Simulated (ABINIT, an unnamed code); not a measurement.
# How the form of the self-energy moves the gap of Li2O (Fm-3m), part 2 of 2

How much does the gap of Li2O (Fm-3m) depend on the approximation to the self-energy?

ABINIT 10.8.3.22 (patched build); LDA and many-body steps on it, plane waves. Known limits of the many-body steps: not at the basis limit; coarse k mesh.

So far. Step 5 (G0W0, Hybertsen-Louie plasmon pole): Against G0W0 in ABINIT (4×4×4 mesh, 35 bands, screening to 141.5 eV, Godby-Needs plasmon pole), the gap moves by +0.265 eV. Step 6 (G0W0, von der Linden-Horsch plasmon pole): Against G0W0 in ABINIT (4×4×4 mesh, 35 bands, screening to 141.5 eV, Godby-Needs plasmon pole), the gap moves by +0.027 eV.

## Step 7: One-shot COHSEX

This step: one-shot COHSEX on LDA, plane waves, norm-conserving pseudopotentials.

Contents of run.abi:

```
acell 3*1.0 Angstrom
rprim 
  0.000000000000 2.305000000000 2.305000000000
  2.305000000000 0.000000000000 2.305000000000
  2.305000000000 2.305000000000 0.000000000000
ntypat 2
znucl 3 8
natom 3
typat 1 1 2
xred 
  0.250000000000 0.250000000000 0.250000000000
  0.750000000000 0.750000000000 0.750000000000
  0.000000000000 0.000000000000 0.000000000000
pp_dirpath "pseudos"
pseudos "Li.upf, O.upf"
ecut 36
ngkpt 4 4 4
nshiftk 1
shiftk 0 0 0
kptopt 1
chksymbreak 0
istwfk *1
occopt 1
irdwfk 1
optdriver 4
nband 35
gwcalctyp 7
ecutsigx 36
symsigma 1
nkptgw 2
kptgw 
  0.0000000000 0.0000000000 0.0000000000
  0.5000000000 0.5000000000 0.0000000000
bdgw 
  4 10
  5 9
ecuteps 5.2
irdscr 1
indata_prefix "in"
outdata_prefix "out"
tmpdata_prefix "tmp"
```

Launch:

```bash
$ abinit run.abi > log
```

Numbers of over 12 decimals in the logs are rounded to 6 here.

The program printed:

```text
.Version 10.8.3.22 of ABINIT. v10.8.2 released Aug 2026.

 Symmetries : space group Fm -3 m (#225); Bravais cF (face-center cubic)
[... echo of the input left out ...]
== DATASET  1 ==================================================================
-   mpi_nproc: 1, omp_nthreads: -1 (-1 if OMP is not activated)

--- !DatasetInfo
iteration_state: {dtset: 1, }
dimensions: {natom: 3, nkpt: 8, mband: 35, nsppol: 1, nspinor: 1, nspden: 1, mpw: 1724, }
cutoff_energies: {ecut:  36.0, pawecutdg:  -1.0, }
[...]
Band     E0 <VxcDFT>   SigX SigC(E0)      Z dSigC/dE  Sig(E)    E-E0       E
[...]
8  13.891 -12.976  -5.959  -5.431   1.000   0.000 -11.390   1.586  15.477
        9  13.891 -12.976  -5.959  -5.431   1.000   0.000 -11.390   1.586  15.477

== END DATASET(S) ==============================================================
================================================================================

 -outvars: echo values of variables after computation  --------
           etotal      0.0000000000E+00
            nband          35
             nkpt           8
          spgroup         225
 [... the other variables as echoed above ...]

 Calculation completed.
```

Hardware: 1 MPI rank of Intel Xeon Platinum 8375C at 2.90GHz (Ice Lake), shared host.

This step gave:

| Item | Value |
| --- | --- |
| quasiparticle gap on the points computed | 8.879 eV |
| starting gap on the mesh | 4.840 eV |
| k of the valence top | 0, 0, 0 |
| k of the conduction bottom | 0.5, 0.5, 0 |
| least direct quasiparticle gap on the computed points | 9.446 eV |

Against G0W0 in ABINIT (4×4×4 mesh, 35 bands, screening to 141.5 eV, Godby-Needs plasmon pole), the gap moves by +1.621 eV.

## Step 8: One-shot Hartree-Fock

This step: one-shot Hartree-Fock on LDA, plane waves, norm-conserving pseudopotentials.

Changes to run.abi since step 7:

```diff
@@ -25,4 +25,4 @@
 optdriver 4
-nband 35
-gwcalctyp 7
+nband 10
+gwcalctyp 5
 ecutsigx 36
@@ -36,4 +36,3 @@
   5 9
-ecuteps 5.2
-irdscr 1
+ixc_sigma 40
 indata_prefix "in"
```

Launch:

```bash
$ abinit run.abi > log
```

The program printed:

```text
.Version 10.8.3.22 of ABINIT. v10.8.2 released Aug 2026.

 Symmetries : space group Fm -3 m (#225); Bravais cF (face-center cubic)
[... echo of the input left out ...]
== DATASET  1 ==================================================================
-   mpi_nproc: 1, omp_nthreads: -1 (-1 if OMP is not activated)

--- !DatasetInfo
iteration_state: {dtset: 1, }
dimensions: {natom: 3, nkpt: 8, mband: 10, nsppol: 1, nspinor: 1, nspden: 1, mpw: 1724, }
cutoff_energies: {ecut:  36.0, pawecutdg:  -1.0, }
[...]
Band     E0 <VxcDFT>   SigX SigC(E0)      Z dSigC/dE  Sig(E)    E-E0       E
[...]
8  13.891 -12.976  -5.959   0.000   1.000   0.000  -5.959   7.017  20.908
        9  13.891 -12.976  -5.959   0.000   1.000   0.000  -5.959   7.017  20.908

== END DATASET(S) ==============================================================
================================================================================

 -outvars: echo values of variables after computation  --------
           etotal      0.0000000000E+00
            nband          10
             nkpt           8
          spgroup         225
 [... the other variables as echoed above ...]

 Calculation completed.
```

Numbers from this step:

```yaml
quasiparticle_gap_on_the_points_computed: 15.29 eV
starting_gap_on_the_mesh: 4.840 eV
k_of_the_valence_top: 0, 0, 0
k_of_the_conduction_bottom: 0.5, 0.5, 0
least_direct_quasiparticle_gap_on_the_computed_points: 15.80 eV
```

Against G0W0 in ABINIT (4×4×4 mesh, 35 bands, screening to 141.5 eV, Godby-Needs plasmon pole), the gap moves by +8.031 eV.

## Step 9: Screening, 4×4×4 mesh, 35 bands, screening to 141.5 eV

This step: RPA screening on LDA, plane waves, norm-conserving pseudopotentials.

Changes to run.abi since step 8:

```diff
@@ -24,15 +24,14 @@
 irdwfk 1
-optdriver 4
-nband 10
-gwcalctyp 5
-ecutsigx 36
-symsigma 1
-nkptgw 2
-kptgw 
-  0.0000000000 0.0000000000 0.0000000000
-  0.5000000000 0.5000000000 0.0000000000
-bdgw 
-  4 10
-  5 9
-ixc_sigma 40
+optdriver 3
+nband 35
+ecuteps 5.2
+inclvkb 2
+awtr 1
+symchi 1
+gwcalctyp 2
+nfreqre 16
+freqremax 40 eV
+nfreqim 8
+spmeth 1
+nomegasf 120
 indata_prefix "in"
```

Launch:

```bash
$ abinit run.abi > log
```

The program printed:

```text
.Version 10.8.3.22 of ABINIT. v10.8.2 released Aug 2026.

 Symmetries : space group Fm -3 m (#225); Bravais cF (face-center cubic)
[... echo of the input left out ...]
== DATASET  1 ==================================================================
-   mpi_nproc: 1, omp_nthreads: -1 (-1 if OMP is not activated)

--- !DatasetInfo
iteration_state: {dtset: 1, }
dimensions: {natom: 3, nkpt: 8, mband: 35, nsppol: 1, nspinor: 1, nspden: 1, mpw: 1724, }
cutoff_energies: {ecut:  36.0, pawecutdg:  -1.0, }
electrons: {nelect:   1.20000000E+01, charge:   0.00000000E+00, occopt:   1.00000000E+00, tsmear:   1.00000000E-02, }

 SCREENING: Calculation of the susceptibility and dielectric matrices

 Based on a program developped by R.W. Godby, V. Olevano, G. Onida, and L. Reining.
 Incorporated in ABINIT by V. Olevano, G.-M. Rignanese, and M. Torrent.
.Using double precision arithmetic ; gwpc =  8

[... cell and pseudopotentials left out ...]
--------------------------------------------------------------------------------

 ==== K-mesh for the wavefunctions ====
 Number of points in the irreducible wedge :     8
[... list of points left out ...]
 Together with 48 symmetry operations and time-reversal symmetry
 yields    64 points in the full Brillouin Zone.

 ==== Q-mesh for the screening function ====
 Number of points in the irreducible wedge :     8
[... list of points left out ...]
 Together with 48 symmetry operations and time-reversal symmetry
 yields    64 points in the full Brillouin Zone.

 setmesh: FFT mesh size selected  =    24x   24x   24
          total number of points  =        13824

 vcoul_init : cutoff-mode = AUXILIARY_FUNCTION
 q-points for optical limit:   1
     1)      0.000010    0.000020    0.000030

- screening: taking advantage of time-reversal symmetry
- Maximum band index for partially occupied states nbvw = 6
- Remaining bands to be divided among processors   nbcw = 29
- Number of bands treated by each node ~29

 Number of electrons calculated from density =   12.0000; Expected =   12.0000
 average of density, n =  0.072601
 r_s =    1.4870
 omega_plasma =   25.9912 [eV]

 calculating chi0 at frequencies [eV] :
  1    0.000000E+00    0.000000E+00
  2    2.666667E+00    0.000000E+00
  3    5.333333E+00    0.000000E+00
[...]
23    0.000000E+00    6.619509E+01
 24    0.000000E+00    9.320341E+01

--------------------------------------------------------------------------------
  q-point number  1        q = ( 0.000000, 0.000000, 0.000000) [r.l.u.]
--------------------------------------------------------------------------------
[... chi0 elements left out ...]
  [... further frequencies ...]

 No. of calculated frequencies >  15, stop printing
 For q-point:  0.000010 0.000020 0.000030
  dielectric constant =   2.8369
  dielectric constant without local fields =   3.0884

  Average fulfillment of the sum rule on Im[epsilon] for q-point    1 :     48.61  [%]
[... wings left out ...]
  q-point number  2        q = ( 0.250000, 0.000000, 0.000000) [r.l.u.]
--------------------------------------------------------------------------------
[... chi0 elements left out ...]
  [... further frequencies ...]

 No. of calculated frequencies >  15, stop printing
  Average fulfillment of the sum rule on Im[epsilon] for q-point    2 :     68.05  [%]

 [... 6 further q-points ...]
```

Numbers from this step:

```
ε∞ with local fields, on this mesh, along the program's q direction : 2.837
the same without local fields                                       : 3.088
plasma frequency                                                    : 25.99 eV
plane waves in the screening matrix                                 : 89
```

## Step 10: G0W0, contour deformation

This step: G0W0 on LDA, plane waves, norm-conserving pseudopotentials.

Changes to run.abi since step 9:

```diff
@@ -24,14 +24,16 @@
 irdwfk 1
-optdriver 3
+optdriver 4
 nband 35
+gwcalctyp 2
+ecutsigx 36
+symsigma 1
+nkptgw 2
+kptgw 
+  0.0000000000 0.0000000000 0.0000000000
+  0.5000000000 0.5000000000 0.0000000000
+bdgw 
+  4 10
+  5 9
 ecuteps 5.2
-inclvkb 2
-awtr 1
-symchi 1
-gwcalctyp 2
-nfreqre 16
-freqremax 40 eV
-nfreqim 8
-spmeth 1
-nomegasf 120
+irdscr 1
 indata_prefix "in"
```

Launch:

```bash
$ abinit run.abi > log
```

The program printed:

```text
.Version 10.8.3.22 of ABINIT. v10.8.2 released Aug 2026.

 Symmetries : space group Fm -3 m (#225); Bravais cF (face-center cubic)
[... echo of the input left out ...]
== DATASET  1 ==================================================================
-   mpi_nproc: 1, omp_nthreads: -1 (-1 if OMP is not activated)

--- !DatasetInfo
iteration_state: {dtset: 1, }
dimensions: {natom: 3, nkpt: 8, mband: 35, nsppol: 1, nspinor: 1, nspden: 1, mpw: 1724, }
cutoff_energies: {ecut:  36.0, pawecutdg:  -1.0, }
[...]
Band     E0 <VxcDFT>   SigX SigC(E0)      Z dSigC/dE  Sig(E)    E-E0       E
[...]
9  13.891 -12.976  -5.959  -4.325   0.775  -0.291 -10.890   2.085  15.977
        9   0.000   0.000   0.000  -0.101   0.000   0.000  -0.078  -0.078  -0.078

== END DATASET(S) ==============================================================
================================================================================

 -outvars: echo values of variables after computation  --------
           etotal      0.0000000000E+00
            nband          35
             nkpt           8
          spgroup         225
 [... the other variables as echoed above ...]

 Calculation completed.
```

This step gave:

- G0W0 gap on the points computed: 7.256 eV
- starting gap on the mesh: 4.840 eV
- k of the valence top: 0, 0, 0
- k of the conduction bottom: 0.5, 0.5, 0
- least direct G0W0 gap on the computed points: 7.701 eV

Against G0W0 in ABINIT (4×4×4 mesh, 35 bands, screening to 141.5 eV, Godby-Needs plasmon pole), the gap moves by −0.002 eV.

## Step 11: Side by side

```csv
run,mesh,bands,screening cutoff (eV),DFT gap (eV),gap on the mesh (eV),direct (eV),ε∞ used
"G0W0, Godby-Needs plasmon pole",4×4×4,35,141.5,4.840,7.258,7.714,2.83
"G0W0, Hybertsen-Louie plasmon pole",4×4×4,35,141.5,4.840,7.523,8.009,2.83
"G0W0, von der Linden-Horsch plasmon pole",4×4×4,35,141.5,4.840,7.285,7.839,2.83
one-shot COHSEX,4×4×4,35,141.5,4.840,8.879,9.446,2.83
one-shot Hartree-Fock,4×4×4,-,-,4.840,15.289,15.803,-
"G0W0, contour deformation",4×4×4,35,141.5,4.840,7.256,7.701,2.84
```

## Step 12: Outcome

* G0W0, Godby-Needs plasmon pole: 7.258 eV
* G0W0, Hybertsen-Louie plasmon pole: 7.523 eV
* G0W0, von der Linden-Horsch plasmon pole: 7.285 eV
* one-shot COHSEX: 8.879 eV
* one-shot Hartree-Fock: 15.289 eV
* G0W0, contour deformation: 7.256 eV
* known limits: not at the basis limit; coarse k mesh

**Reading.** G0W0, Hybertsen-Louie plasmon pole: +0.265 eV against G0W0, Godby-Needs plasmon pole. G0W0, von der Linden-Horsch plasmon pole: +0.027 eV against G0W0, Godby-Needs plasmon pole. One-shot COHSEX: +1.621 eV against G0W0, Godby-Needs plasmon pole. One-shot Hartree-Fock: +8.031 eV against G0W0, Godby-Needs plasmon pole. G0W0, contour deformation: −0.002 eV against G0W0, Godby-Needs plasmon pole. Bare exchange alone opens the gap to 15.29 eV; against G0W0, correlation takes back 8.03 eV. Static COHSEX lies above G0W0: it lacks the factor Z and overstates the Coulomb hole of the filled states. Bands and cutoff are finite, so the gap is not at the basis limit. The miss can reach some tenths of an eV and take either sign; the mesh is an error of its own. In the G0W0 runs levels were corrected at 2 k points alone, so a gap called «on the mesh» is the least over those, and an edge elsewhere would be missed. The 4×4×4 mesh is coarse for this cell, which bears on the long-range parts of exchange and screening.

[Paths, hosts, dates, memory and timing lines, banners, echoed tables and standing remarks are left out of the program output.]

[Logs are printed without paths, hosts, clocks, repeated set-up lines and the standing remarks that a program may print on its own settings, such as how far it seeks lower states.]

[Runs of the session that timed out or met a known fault of the program may be left out.]

[Hosts, paths, dates, database ids (printed as entryN), source tags and the programs' standing remarks are cut or masked in the printed files.]

[G0W0 gaps are taken among the corrected bands and points alone; a level outside them can change the order at an edge.]

[Where the unnamed code stands beside ABINIT at settings called matched, ABINIT's density can come from a denser mesh and the files from another edition; pairs whose starting gaps differed by over 0.03 eV were left out, so agreement reads better than it is.]
